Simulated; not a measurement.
## BP (F-43m): Fe_B, q = 0

Wanted: the geometry of Fe_B at charge 0 in BP (F-43m), and the states that it brings. We take a cell of 54 host atoms with 1 B taken out and 1 Fe put in.

Calculated with an electronic-structure code; plane-wave PAW DFT, r2SCAN; relaxation and single points of a defect supercell.

**1. The structure**

The cell holds 54 atoms: 26 B, 27 P and 1 Fe. Cell: a = 9.623 Å, b = 9.623 Å, c = 9.623 Å, α = 60.0°, β = 60.0°, γ = 60.0°. It derives from BP (space group F-43m). Nearest the centre at fractional (0.667, 0.333, 0.667): Fe47 at 0.00 Å, P22 at 1.96 Å, P40 at 1.96 Å, P24 at 1.96 Å, P28 at 1.96 Å, B41 at 3.21 Å, B35 at 3.21 Å, B29 at 3.21 Å.

Screening for the image-charge correction: ε∞ = 9.31, ε0 = 9.42, computed on the host (DFPT, PBEsol, on the r2SCAN cell), and a cell off the functional's own equilibrium shifts the ionic part.

The cell's shortest repeat is 9.6 Å.

The run is spin-polarised, with the moment locked to 5 μB.

**2. Geometry, r2SCAN**

Random displacements of about 0.05 Å break the site symmetry at the start, so that the relaxation can reach a distorted minimum if there is one. Forces are taken on a 2×2×2 shifted mesh. The moment is locked at 5 μB to get this spin state; other moments, where tried, are runs of their own.

q0_M5.relax/input.yaml reads:

```yaml
crystal:
  lattice:
    - [0.0, 6.80455623, 6.80455623]
    - [6.80455623, 0.0, 6.80455623]
    - [6.80455623, 6.80455623, 0.0]
  atoms:
    - { symbol: B, position: [0.0, 0.0, 0.0] }
    - { symbol: P, position: [0.25, 0.25, 0.25] }
    - { symbol: B, position: [0.0, 0.0, 0.33333333] }
    - { symbol: P, position: [0.25, 0.25, 0.58333333] }
    - { symbol: B, position: [0.0, 0.0, 0.66666667] }
    - { symbol: P, position: [0.25, 0.25, 0.91666667] }
    - { symbol: B, position: [0.0, 0.33333333, 0.0] }
    - { symbol: P, position: [0.25, 0.58333333, 0.25] }
    - { symbol: B, position: [0.0, 0.33333333, 0.33333333] }
    - { symbol: P, position: [0.25, 0.58333333, 0.58333333] }
    - { symbol: B, position: [0.0, 0.33333333, 0.66666667] }
    - { symbol: P, position: [0.25, 0.58333333, 0.91666667] }
    - { symbol: B, position: [0.0, 0.66666667, 0.0] }
    - { symbol: P, position: [0.25, 0.91666667, 0.25] }
    - { symbol: B, position: [0.0, 0.66666667, 0.33333333] }
    - { symbol: P, position: [0.25, 0.91666667, 0.58333333] }
    - { symbol: B, position: [0.0, 0.66666667, 0.66666667] }
    - { symbol: P, position: [0.25, 0.91666667, 0.91666667] }
    - { symbol: B, position: [0.33333333, 0.0, 0.0] }
    - { symbol: P, position: [0.58333333, 0.25, 0.25] }
    - { symbol: B, position: [0.33333333, 0.0, 0.33333333] }
    - { symbol: P, position: [0.58333333, 0.25, 0.58333333] }
    - { symbol: B, position: [0.33333333, 0.0, 0.66666667] }
    - { symbol: P, position: [0.58333333, 0.25, 0.91666667] }
    - { symbol: B, position: [0.33333333, 0.33333333, 0.0] }
    - { symbol: P, position: [0.58333333, 0.58333333, 0.25] }
    - { symbol: B, position: [0.33333333, 0.33333333, 0.33333333] }
    - { symbol: P, position: [0.58333333, 0.58333333, 0.58333333] }
    - { symbol: B, position: [0.33333333, 0.33333333, 0.66666667] }
    - { symbol: P, position: [0.58333333, 0.58333333, 0.91666667] }
    - { symbol: B, position: [0.33333333, 0.66666667, 0.0] }
    - { symbol: P, position: [0.58333333, 0.91666667, 0.25] }
    - { symbol: B, position: [0.33333333, 0.66666667, 0.33333333] }
    - { symbol: P, position: [0.58333333, 0.91666667, 0.58333333] }
    - { symbol: B, position: [0.33333333, 0.66666667, 0.66666667] }
    - { symbol: P, position: [0.58333333, 0.91666667, 0.91666667] }
    - { symbol: B, position: [0.66666667, 0.0, 0.0] }
    - { symbol: P, position: [0.91666667, 0.25, 0.25] }
    - { symbol: B, position: [0.66666667, 0.0, 0.33333333] }
    - { symbol: P, position: [0.91666667, 0.25, 0.58333333] }
    - { symbol: B, position: [0.66666667, 0.0, 0.66666667] }
    - { symbol: P, position: [0.91666667, 0.25, 0.91666667] }
    - { symbol: B, position: [0.66666667, 0.33333333, 0.0] }
    - { symbol: P, position: [0.91666667, 0.58333333, 0.25] }
    - { symbol: B, position: [0.66666667, 0.33333333, 0.33333333] }
    - { symbol: P, position: [0.91666667, 0.58333333, 0.58333333] }
    - { symbol: Fe, position: [0.66666667, 0.33333333, 0.66666667], spin: 5.0 }
    - { symbol: P, position: [0.91666667, 0.58333333, 0.91666667] }
    - { symbol: B, position: [0.66666667, 0.66666667, 0.0] }
    - { symbol: P, position: [0.91666667, 0.91666667, 0.25] }
    - { symbol: B, position: [0.66666667, 0.66666667, 0.33333333] }
    - { symbol: P, position: [0.91666667, 0.91666667, 0.58333333] }
    - { symbol: B, position: [0.66666667, 0.66666667, 0.66666667] }
    - { symbol: P, position: [0.91666667, 0.91666667, 0.91666667] }
  host:
    repeats: [3, 3, 3]
    atoms:
      - { symbol: B, position: [0.0, 0.0, 0.0] }
      - { symbol: P, position: [0.75, 0.75, 0.75] }
basis:
  ecutwfc: 500
  xc_grid: 2
hamiltonian:
  xc: r2scan
  pseudopotentials: { kind: paw, paw: { folder: soft_1 } }
kpoints:
  mp_grid: { grid: [2, 2, 2], shift: [0.5, 0.5, 0.5] }
magnetization:
  spin_polarized: true
  initial_magnetization: 5
  spin_locking: { lock_magnetization: hard }
scf:
  occupations: { method: fixed }
  max_iter: 100
output:
  forces: true
  charged_corrections:
    epsilon: 9.31
    static_epsilon: 9.42
    defect_position: [0.666667, 0.333333, 0.666667]
relax:
  f_tol: 0.02
  max_steps: 80
  random_displacement: { amplitude: 0.05, seed: 8531 }
checkpoint:
  write: "../q0_M5.relax.run"
  compress: false
  write_wavefunctions: true
  write_every: 100000
```

Run with:

```sh
$ dft run input.yaml --threads 4 --pin off --max-ram 7536MiB --backend cpu --events-out ev --progress --plain --runs-dir out
```

Numbers of over 12 decimals in the logs are rounded to 6 here.

Log:

```text
[... repeated set-up lines and file paths are left out, and long positions are rounded to six places ...]
Warning: This run holds its total moment fixed (magnetization.spin_locking.lock_magnetization: hard) and mixes its density by anderson or broyden (scf.mixing.algorithm, typed or taken by auto). [...]
Engine: dft, aarch64-unknown-linux-gnu
Pseudopotentials: kind: paw
Pseudopotential: B, paw, valence charge 3, recommended cutoff 500 eV (meta_gga), soft_1/B.paw
Pseudopotential: P, paw, valence charge 5, recommended cutoff 500 eV (meta_gga), soft_1/P.paw
Pseudopotential: Fe, paw, valence charge 16, recommended cutoff 500 eV (meta_gga), soft_1/Fe.paw
Functional definition: r2SCAN
  parameter k0 = 0.174
  parameter k1 = 0.065
  parameter a1 = 4.9479
  exchange = r2scan_x(k0 = k0, k1 = k1, a1 = a1)
  correlation = r2scan_c
Crystal: 54 atoms, lattice volume = 630.129 Å³
Basis set: ecut = 500 eV, 16049 PW (Γ), exchange–correlation on 144×144×144 points (8 copies of the dense FFT grid, shifted against one another)
Bands: 171, of which v1, the nominal top of the filled ones, is band 115 counted from 1 (114 counted from 0)
Symmetry: 1 space group operations
k-points: 4 of 8 (time reversal used)
Non-local potential: B, projectors of the file, l = 0: 2, l = 1: 2, l = 2: 1
Non-local potential: P, projectors of the file, l = 0: 2, l = 1: 2, l = 2: 1
Non-local potential: Fe, projectors of the file, l = 0: 3, l = 1: 2, l = 2: 3, l = 3: 1
PAW form: soft (Blöchl's): semilocal exchange-correlation on the pseudo side does not see the compensation charge
PAW frozen core: B, regenerated for the run's functional (the file was generated under x = pbe(κ = 0.804, μ = 0.219515), c = pbe(β = 0.066725))
PAW frozen core: P, regenerated for the run's functional (the file was generated under x = pbe(κ = 0.804, μ = 0.219515), c = pbe(β = 0.066725))
PAW frozen core: Fe, regenerated for the run's functional (the file was generated under x = pbe(κ = 0.804, μ = 0.219515), c = pbe(β = 0.066725))
PAW one-centre angular grid: B, 302 points (default); XC on 223 of its mesh's 2233 points in the sphere
PAW one-centre angular grid: P, 302 points (default); XC on 160 Gauss nodes
PAW one-centre angular grid: Fe, 590 points (default); XC on 160 Gauss nodes
Initial density: superposition of atomic densities (chi_scale 0.1, normalization cell)
Starting moments: Σ|m| = 5 μB on 1 of 54 sites
Initial wavefunctions: pseudopotential atomic-orbital guess
Functional: x = r2scan, c = r2scan; τ floored in thin density (d = 2e-4 eV/Å³)
SCF iter   1: F=—  HF=-29079.097876 eV  |F-HF|=—  |Δ(HF+E_count)|=         —  Δρ=5.81e-2 (↑5.05e-2 ↓5.81e-2)  dr2=4.95e1  dr2_τ=1.53e0  dr2_m=6.81e0  M=5.000 μB ∫|m|=5.008 μB  β_m=1.20  ethr=3.10e-3  ⟨swp⟩=5.8  Hψ=5063  notcnv=0  defer=396
preconditioner: auto → Resta (q_TF=auto, 2.305 Å⁻¹)  ε∞=4.7  [insulator: Δε(μ)=0.001 eV  Ē_g=11.469 eV  n_scr=136 (ndim 8)  ℏωp=22.0 eV  f_vac=0.000  ε∞_Penn≈4.7]
spin=Collinear: Resta preconditioning applied to the charge; magnetization (m = ρ↑ − ρ↓) channel mixes plain (no charge-response kernel on spin).
SCF iter   2: F=—  HF=-29073.647758 eV  |F-HF|=—  |Δ(HF+E_count)|=    5.45e0  Δρ=3.63e-2 (↑2.94e-2 ↓3.63e-2)  dr2=2.35e1  dr2_τ=7.60e-2  dr2_m=7.42e-1  M=5.000 μB ∫|m|=5.163 μB  β_m=1.20  ethr=3.10e-3  ⟨swp⟩=2.5  Hψ=2406  notcnv=0  defer=424  κ⁻¹=1.0e0(r=1)
SCF iter   3: F=—  HF=-29073.077733 eV  |F-HF|=—  |Δ(HF+E_count)|=   5.70e-1  Δρ=3.21e-2 (↑2.07e-2 ↓3.21e-2)  dr2=1.60e1  dr2_τ=5.31e-2  dr2_m=1.12e0  M=5.000 μB ∫|m|=5.066 μB  β_m=1.20  ethr=3.10e-3  ⟨swp⟩=2.9  Hψ=2126  notcnv=0  defer=422  κ⁻¹=2.2e-1(r=2)
SCF iter   4: F=—  HF=-29071.774538 eV  |F-HF|=—  |Δ(HF+E_count)|=    1.30e0  Δρ=1.29e-2 (↑9.80e-3 ↓1.29e-2)  dr2=2.98e0  dr2_τ=1.61e-2  dr2_m=4.24e-2  M=5.000 μB ∫|m|=5.152 μB  β_m=1.20  ethr=3.10e-3  ⟨swp⟩=3.1  Hψ=2123  notcnv=0  defer=421  κ⁻¹=5.2e-2(r=3)
SCF iter   5: F=—  HF=-29071.723362 eV  |F-HF|=—  |Δ(HF+E_count)|=   5.12e-2  Δρ=4.92e-3 (↑4.65e-3 ↓4.92e-3)  dr2=6.30e-1  dr2_τ=1.67e-3  dr2_m=3.00e-3  M=5.000 μB ∫|m|=5.081 μB  β_m=1.20  ethr=1.30e-3  ⟨swp⟩=2.5  Hψ=2129  notcnv=0  defer=433  κ⁻¹=2.8e-3(r=4)
SCF iter   6: F=—  HF=-29071.768530 eV  |F-HF|=—  |Δ(HF+E_count)|=   4.52e-2  Δρ=1.93e-3 (↑1.93e-3 ↓1.56e-3)  dr2=5.56e-2  dr2_τ=4.37e-4  dr2_m=4.51e-3  M=5.000 μB ∫|m|=5.080 μB  β_m=1.20  ethr=2.75e-4  ⟨swp⟩=2.9  Hψ=1903  notcnv=0  defer=436  κ⁻¹=1.1e-3(r=5)
SCF iter   7: F=—  HF=-29071.788178 eV  |F-HF|=—  |Δ(HF+E_count)|=   1.96e-2  Δρ=7.90e-4 (↑7.90e-4 ↓7.38e-4)  dr2=8.14e-3  dr2_τ=2.26e-4  dr2_m=9.81e-5  M=5.000 μB ∫|m|=5.082 μB  β_m=1.20  ethr=2.43e-5  ⟨swp⟩=2.5  Hψ=1905  notcnv=0  defer=436  κ⁻¹=8.1e-5(r=6)
SCF iter   8: F=—  HF=-29071.792115 eV  |F-HF|=—  |Δ(HF+E_count)|=   3.94e-3  Δρ=5.42e-4 (↑4.54e-4 ↓5.42e-4)  dr2=3.33e-3  dr2_τ=7.94e-5  dr2_m=9.68e-5  M=5.000 μB ∫|m|=5.086 μB  β_m=1.20  ethr=3.55e-6  ⟨swp⟩=2.2  Hψ=2302  notcnv=0  defer=436  κ⁻¹=1.9e-5(r=7)
SCF iter   9: F=—  HF=-29071.794264 eV  |F-HF|=—  |Δ(HF+E_count)|=   2.15e-3  Δρ=1.69e-4 (↑1.69e-4 ↓1.57e-4)  dr2=3.05e-4  dr2_τ=6.35e-6  dr2_m=2.84e-5  M=5.000 μB ∫|m|=5.087 μB  β_m=1.20  ethr=1.45e-6  ⟨swp⟩=2.0  Hψ=1897  notcnv=0  defer=436  κ⁻¹=2.9e-6(r=8)
SCF iter  10: F=—  HF=-29071.794544 eV  |F-HF|=—  |Δ(HF+E_count)|=   2.80e-4  Δρ=6.53e-5 (↑6.53e-5 ↓6.45e-5)  dr2=6.60e-5  dr2_τ=4.76e-7  dr2_m=1.35e-6  M=5.000 μB ∫|m|=5.086 μB  β_m=1.20  ethr=1.33e-7  ⟨swp⟩=2.4  Hψ=1896  notcnv=0  defer=436  κ⁻¹=1.6e-6(r=8)
SCF iter  11: F=—  HF=-29071.794583 eV  |F-HF|=—  |Δ(HF+E_count)|=   3.86e-5  Δρ=3.28e-5 (↑2.94e-5 ↓3.28e-5)  dr2=1.58e-5  dr2_τ=1.76e-7  dr2_m=1.13e-7  M=5.000 μB ∫|m|=5.086 μB  β_m=1.20  ethr=2.88e-8  ⟨swp⟩=2.0  Hψ=1885  notcnv=0  defer=436  κ⁻¹=4.5e-7(r=8)
SCF iter  12: F=-29071.794590 eV  HF=-29071.794590 eV  |F-HF|=2.88e-7  |Δ(HF+E_count)|=   7.22e-6  Δρ=2.99e-5 (↑1.49e-5 ↓2.99e-5)  dr2=6.65e-6  dr2_τ=1.06e-7  dr2_m=1.17e-6  M=5.000 μB ∫|m|=5.086 μB  ethr=4.37e-9  ⟨swp⟩=4.6  Hψ=3661  notcnv=0
SCF 1 converged in 12 iterations: F = -29071.794590 eV  dr2 = 6.65e-6
  greatest PAW one-centre occupation: 1.002 electrons in one spin orbital (limit 2), on the Fe atom at site 46 (counted from 0), in its partial waves of l = 1
relax step   1: F+E_penalty+E_count = -29071.79458975 eV  Δ(F+E_penalty+E_count) = +0.000e0 eV  max|allowed force component| = 4.256e0 eV/Å  Δτ_max = 0.0000 Å  (12 SCF iters, dr2 threshold 1.00e-5 eV, accepted)
[... the SCF cycles and remarks between the steps are left out from here to the last step ...]
relax step   2: F+E_penalty+E_count = -29075.29642613 eV  Δ(F+E_penalty+E_count) = -3.502e0 eV  max|allowed force component| = 1.346e0 eV/Å  Δτ_max = 0.1798 Å  (8 SCF iters, dr2 threshold 1.00e-4 eV, accepted)
relax step   3: F+E_penalty+E_count = -29075.81046353 eV  Δ(F+E_penalty+E_count) = -5.140e-1 eV  max|allowed force component| = 1.510e-1 eV/Å  Δτ_max = 0.0752 Å  (7 SCF iters, dr2 threshold 1.00e-4 eV, accepted)
relax step   4: F+E_penalty+E_count = -29075.81507948 eV  Δ(F+E_penalty+E_count) = -4.616e-3 eV  max|allowed force component| = 1.713e-2 eV/Å  Δτ_max = 0.0081 Å  (6 SCF iters, dr2 threshold 1.43e-6 eV, accepted)
iter 1 solved again at ethr=3.65e-10 eV; its pass at ethr=3.10e-3 eV (dr2=8.35e-7 eV) is discarded
SCF iter   1: F=—  HF=-29075.815079 eV  |F-HF|=—  |Δ(HF+E_count)|=         —  Δρ=6.97e-6 (↑6.62e-6 ↓6.97e-6)  dr2=8.34e-7  dr2_τ=6.39e-9  dr2_m=3.66e-8  M=5.000 μB ∫|m|=5.063 μB  β_m=1.20  ethr=3.65e-10  ⟨swp⟩=1.0  Hψ=3208  notcnv=0  defer=435
SCF iter   2: F=—  HF=-29075.815080 eV  |F-HF|=—  |Δ(HF+E_count)|=   2.19e-7  Δρ=4.86e-6 (↑4.44e-6 ↓4.86e-6)  dr2=4.24e-7  dr2_τ=1.85e-9  dr2_m=8.30e-9  M=5.000 μB ∫|m|=5.063 μB  β_m=1.20  ethr=3.64e-10  ⟨swp⟩=2.0  Hψ=1639  notcnv=0  defer=435  κ⁻¹=1.0e0(r=1)
SCF iter   3: F=—  HF=-29075.815080 eV  |F-HF|=—  |Δ(HF+E_count)|=   8.25e-8  Δρ=3.65e-6 (↑3.36e-6 ↓3.65e-6)  dr2=2.34e-7  dr2_τ=1.12e-9  dr2_m=1.76e-9  M=5.000 μB ∫|m|=5.063 μB  β_m=1.20  ethr=1.85e-10  ⟨swp⟩=1.8  Hψ=1158  notcnv=0  defer=435  κ⁻¹=1.8e-1(r=2)
SCF iter   4: F=-29075.815080 eV  HF=-29075.815080 eV  |F-HF|=1.11e-8  |Δ(HF+E_count)|=   1.33e-7  Δρ=1.01e-6 (↑9.78e-7 ↓1.01e-6)  dr2=1.84e-8  dr2_τ=1.54e-10  dr2_m=1.17e-9  M=5.000 μB ∫|m|=5.063 μB  ethr=4.37e-11  ⟨swp⟩=3.0  Hψ=4198  notcnv=0
SCF 5 converged in 4 iterations: F = -29075.815080 eV  dr2 = 1.84e-8
relax step   5: F+E_penalty+E_count = -29075.81507976 eV  Δ(F+E_penalty+E_count) = -2.786e-7 eV  max|allowed force component| = 1.713e-2 eV/Å  Δτ_max = 0.0000 Å  (4 SCF iters, accepted)
NSCF: frozen V_eff on 4 k-points
the band table was solved once a step of the walk had ended and its energy, with any forces and stress, was formed, with the checks that follow a solve (8134 applications of the Hamiltonian). They found nothing against the state; [...]
iter 1 solved again at ethr=8.04e-12 eV; its pass at ethr=3.10e-3 eV (dr2=1.84e-8 eV) is discarded
SCF iter   1: F=—  HF=-29075.815080 eV  |F-HF|=—  |Δ(HF+E_count)|=         —  Δρ=1.01e-6 (↑9.77e-7 ↓1.01e-6)  dr2=1.84e-8  dr2_τ=1.54e-10  dr2_m=1.16e-9  M=5.000 μB ∫|m|=5.063 μB  β_m=1.20  ethr=8.04e-12  ⟨swp⟩=1.0  Hψ=3808  notcnv=0
SCF iter   2: F=-29075.815080 eV  HF=-29075.815080 eV  |F-HF|=6.18e-9  |Δ(HF+E_count)|=   8.43e-9  Δρ=7.27e-7 (↑6.87e-7 ↓7.27e-7)  dr2=1.13e-8  dr2_τ=6.11e-11  dr2_m=1.08e-10  M=5.000 μB ∫|m|=5.063 μB  ethr=8.04e-12  ⟨swp⟩=3.5  Hψ=3014  notcnv=0
SCF 6 converged in 2 iterations: F = -29075.815080 eV  dr2 = 1.13e-8
NSCF: frozen V_eff on 4 k-points
the band table was solved once a step of the walk had ended and its energy, with any forces and stress, was formed, with the checks that follow a solve (5018 applications of the Hamiltonian). They found nothing against the state; [...]
SCF converged after 2 iterations
Stability not checked: this state was not tested for a lower state beside it, because the mixer in use, unlike msr1, does not test its closes by its own steps (another_mixer; see scf.mixing.algorithm and scf.lower_state_search)
Magnetization: 5.0000 μB (117.0000 up, 112.0000 down)
Absolute magnetization: 5.0633 μB (∫|ρ↑−ρ↓|, with the PAW one-centre terms)
Spin contamination: 0.0323 ħ² per cell (⟨S²⟩ above its minimum at these occupations)
Per-site moments (μB) at R_I (Å): [(0.000246547, 0.809371), (0.019072, 0.797596), (0.000175683, 0.809441), [... 51 left out ...]
Free energy (F): -29075.815080 eV
Harris-Foulkes:  -29075.815080 eV  (|F-HF|=6.18e-9)
Internal energy: -29075.815080 eV  (E = F + TS)
E sigma→0 (E₀):  -29075.815080 eV
Fermi energy:    10.091033 (↑ 10.108723, ↓ 9.026397) eV
--- Per-component energies (eV) ---
  E_band       = 162.350844
  E_kinetic    = 3557.841442
  E_local      = -5561.911518  (includes V_loc(G=0)·N_el)
  E_nonlocal   = 1339.303550
  E_hartree    = 2186.979330
  E_xc         = -2820.414827
  E_vxc        = -3066.556979  (∫ρ·V_xc dr)
  E_paw        = -18748.858906  (= ΣΔE_a)
  E_vpaw       = -623.455261  (= ΣTr[D̂ρ^β])
  E_aug_tail   = -0.001139  (compensation charges beyond the density's cutoff)
  E_vtau       = 143.172158  (kinetic-family band-sum trace: ∫τ·v_τ [+ j·A + Jᵃ·Aᵃ] dr)
  E_ewald      = -9025.531300
  E_core_change = -3.221712  (= ΣΔE_core)
  E_smearing   = -0.000000  (= −TS)
  E_closure    = 0.000000  (closes the sum)
  Σ components = -29075.815080   (vs F -29075.815080, Δ=0.00e0)
--- Forces (eV/Å), atoms counted from 1 ---
  atom   1  B      0.00291975     0.00396551    -0.00192068
  atom   2  P      0.00485291     0.01714713    -0.00060052
  [... 19 atoms left out ...]
  atom  22  P      0.00513851     0.00371817     0.00107270
  [... 1 atom left out ...]
  atom  24  P     -0.00591188     0.00022881     0.00073759
  atom  25  B     -0.00046437     0.01081911    -0.00391640
  [... 2 atoms left out ...]
  atom  28  P      0.00107573     0.00797774     0.00375937
  atom  29  B     -0.00737205     0.00279689     0.00133666
  [... 5 atoms left out ...]
  atom  35  B     -0.00324242    -0.00381618    -0.00289040
  [... 4 atoms left out ...]
  atom  40  P     -0.00184085    -0.00359077    -0.01317922
  atom  41  B     -0.00028375     0.00732677    -0.00004642
  [... 3 atoms left out ...]
  atom  45  B     -0.00124913     0.00109194    -0.00238038
  [... 1 atom left out ...]
  atom  47  Fe    -0.00889369     0.00214313     0.00309919
  [... 7 atoms left out ...]
  max |Σ_I F_I| component: 2.12e-3 eV/Å
--- Band table (eV; the first three rows and the last of 8) ---
  k-point 0 ↑: bands = ["-83.6660", "-48.3810", "-48.3797", "-48.3624", [... 163 left out ...] "15.7938", "16.0454", "16.0458", "16.0755"]
  k-point 1 ↑: bands = ["-83.6660", "-48.3810", "-48.3797", "-48.3624", [... 163 left out ...] "15.8420", "16.0329", "16.0638", "16.0862"]
  [... further k-points left out ...]
--- Relaxed structure (5 steps of the walk, 5 accepted, 0 SCFs on fresh bases) ---
  F+E_penalty+E_count = -29075.81507976 eV   max|allowed force component| = 1.713e-2 eV/Å
  atoms:
    - { symbol: B, position: [0.000163, -0.000357, -0.000217] }
    - { symbol: P, position: [0.249394, 0.250332, 0.249053] }
    [... 19 atoms left out ...]
    - { symbol: P, position: [0.574467, 0.240714, 0.574052] }
    [... 1 atom left out ...]
    - { symbol: P, position: [0.574833, 0.241183, 0.942159] }
    - { symbol: B, position: [0.329811, 0.333275, 0.002971] }
    [... 2 atoms left out ...]
    - { symbol: P, position: [0.574875, 0.608671, 0.574526] }
    - { symbol: B, position: [0.329786, 0.333163, 0.666477] }
    [... 5 atoms left out ...]
    - { symbol: B, position: [0.329872, 0.669739, 0.666519] }
    [... 4 atoms left out ...]
    - { symbol: P, position: [0.942365, 0.241322, 0.574527] }
    - { symbol: B, position: [0.666764, -0.003937, 0.666436] }
    [... 3 atoms left out ...]
    - { symbol: B, position: [0.666823, 0.333142, 0.329406] }
    [... 1 atom left out ...]
    - { symbol: Fe, position: [0.666183, 0.332567, 0.666078] }
    [... 7 atoms left out ...]
```

Wall time 9.9 min (4 threads of Arm Neoverse N1, shared host); peak memory 3.7 GiB; 39 min of CPU time.

The steps of the relaxation:

| step | energy less that of the first step (eV) | largest force component (eV/Å) |
| --- | --- | --- |
| 1 | 0.0000 | 4.2562 |
| 2 | -3.5018 | 1.3456 |
| 3 | -4.0159 | 0.1510 |
| 4 | -4.0205 | 0.0171 |
| 5 | -4.0205 | 0.0171 |

The atoms that moved most (Å, from the sites as typed, ahead of the random displacement, the mean shift of all atoms taken out):

| atom | dx | dy | dz | length |
| --- | --- | --- | --- | --- |
| P22 | -0.122 | -0.122 | -0.122 | 0.211 |
| P24 | 0.118 | 0.118 | -0.116 | 0.203 |
| P40 | -0.115 | 0.117 | 0.118 | 0.202 |
| P28 | 0.117 | -0.116 | 0.117 | 0.202 |
| B41 | -0.024 | 0.001 | -0.024 | 0.034 |
| B45 | -0.024 | -0.024 | 0.002 | 0.034 |
| B11 | 0.003 | 0.024 | 0.023 | 0.033 |
| B37 | -0.001 | 0.024 | -0.023 | 0.033 |

The largest force component ends at 0.0171 eV/Å, within the tolerance of 0.02 eV/Å. The energy fell by 4.02 eV, counted from the randomly displaced start.

Neighbours of Fe47 at the end:

| atom | distance (Å) |
| --- | --- |
| P22 | 2.165 |
| P24 | 2.169 |
| P28 | 2.169 |
| P40 | 2.170 |
| B29 | 3.232 |
| B41 | 3.234 |
| B45 | 3.234 |
| B25 | 3.239 |
| B5 | 3.240 |
| B37 | 3.240 |
| B35 | 3.241 |
| B51 | 3.241 |
| B9 | 3.241 |
| B43 | 3.248 |
| B53 | 3.248 |
| B11 | 3.249 |

(Continued in part 2 of 2.)

[Logs are printed without paths, hosts, clocks, repeated set-up lines and the standing remarks that a program may print on its own settings, such as how far it seeks lower states.]

[Hosts, paths, dates, database ids (printed as entryN), source tags and the programs' standing remarks are cut or masked in the printed files.]

[A defect's name tells the site on which it was built; relaxed atoms can leave that site.]

[For some hosts the program warned that the k-mesh of the response run may be too coarse for force constants and the static dielectric constant; such warnings are not shown here.]
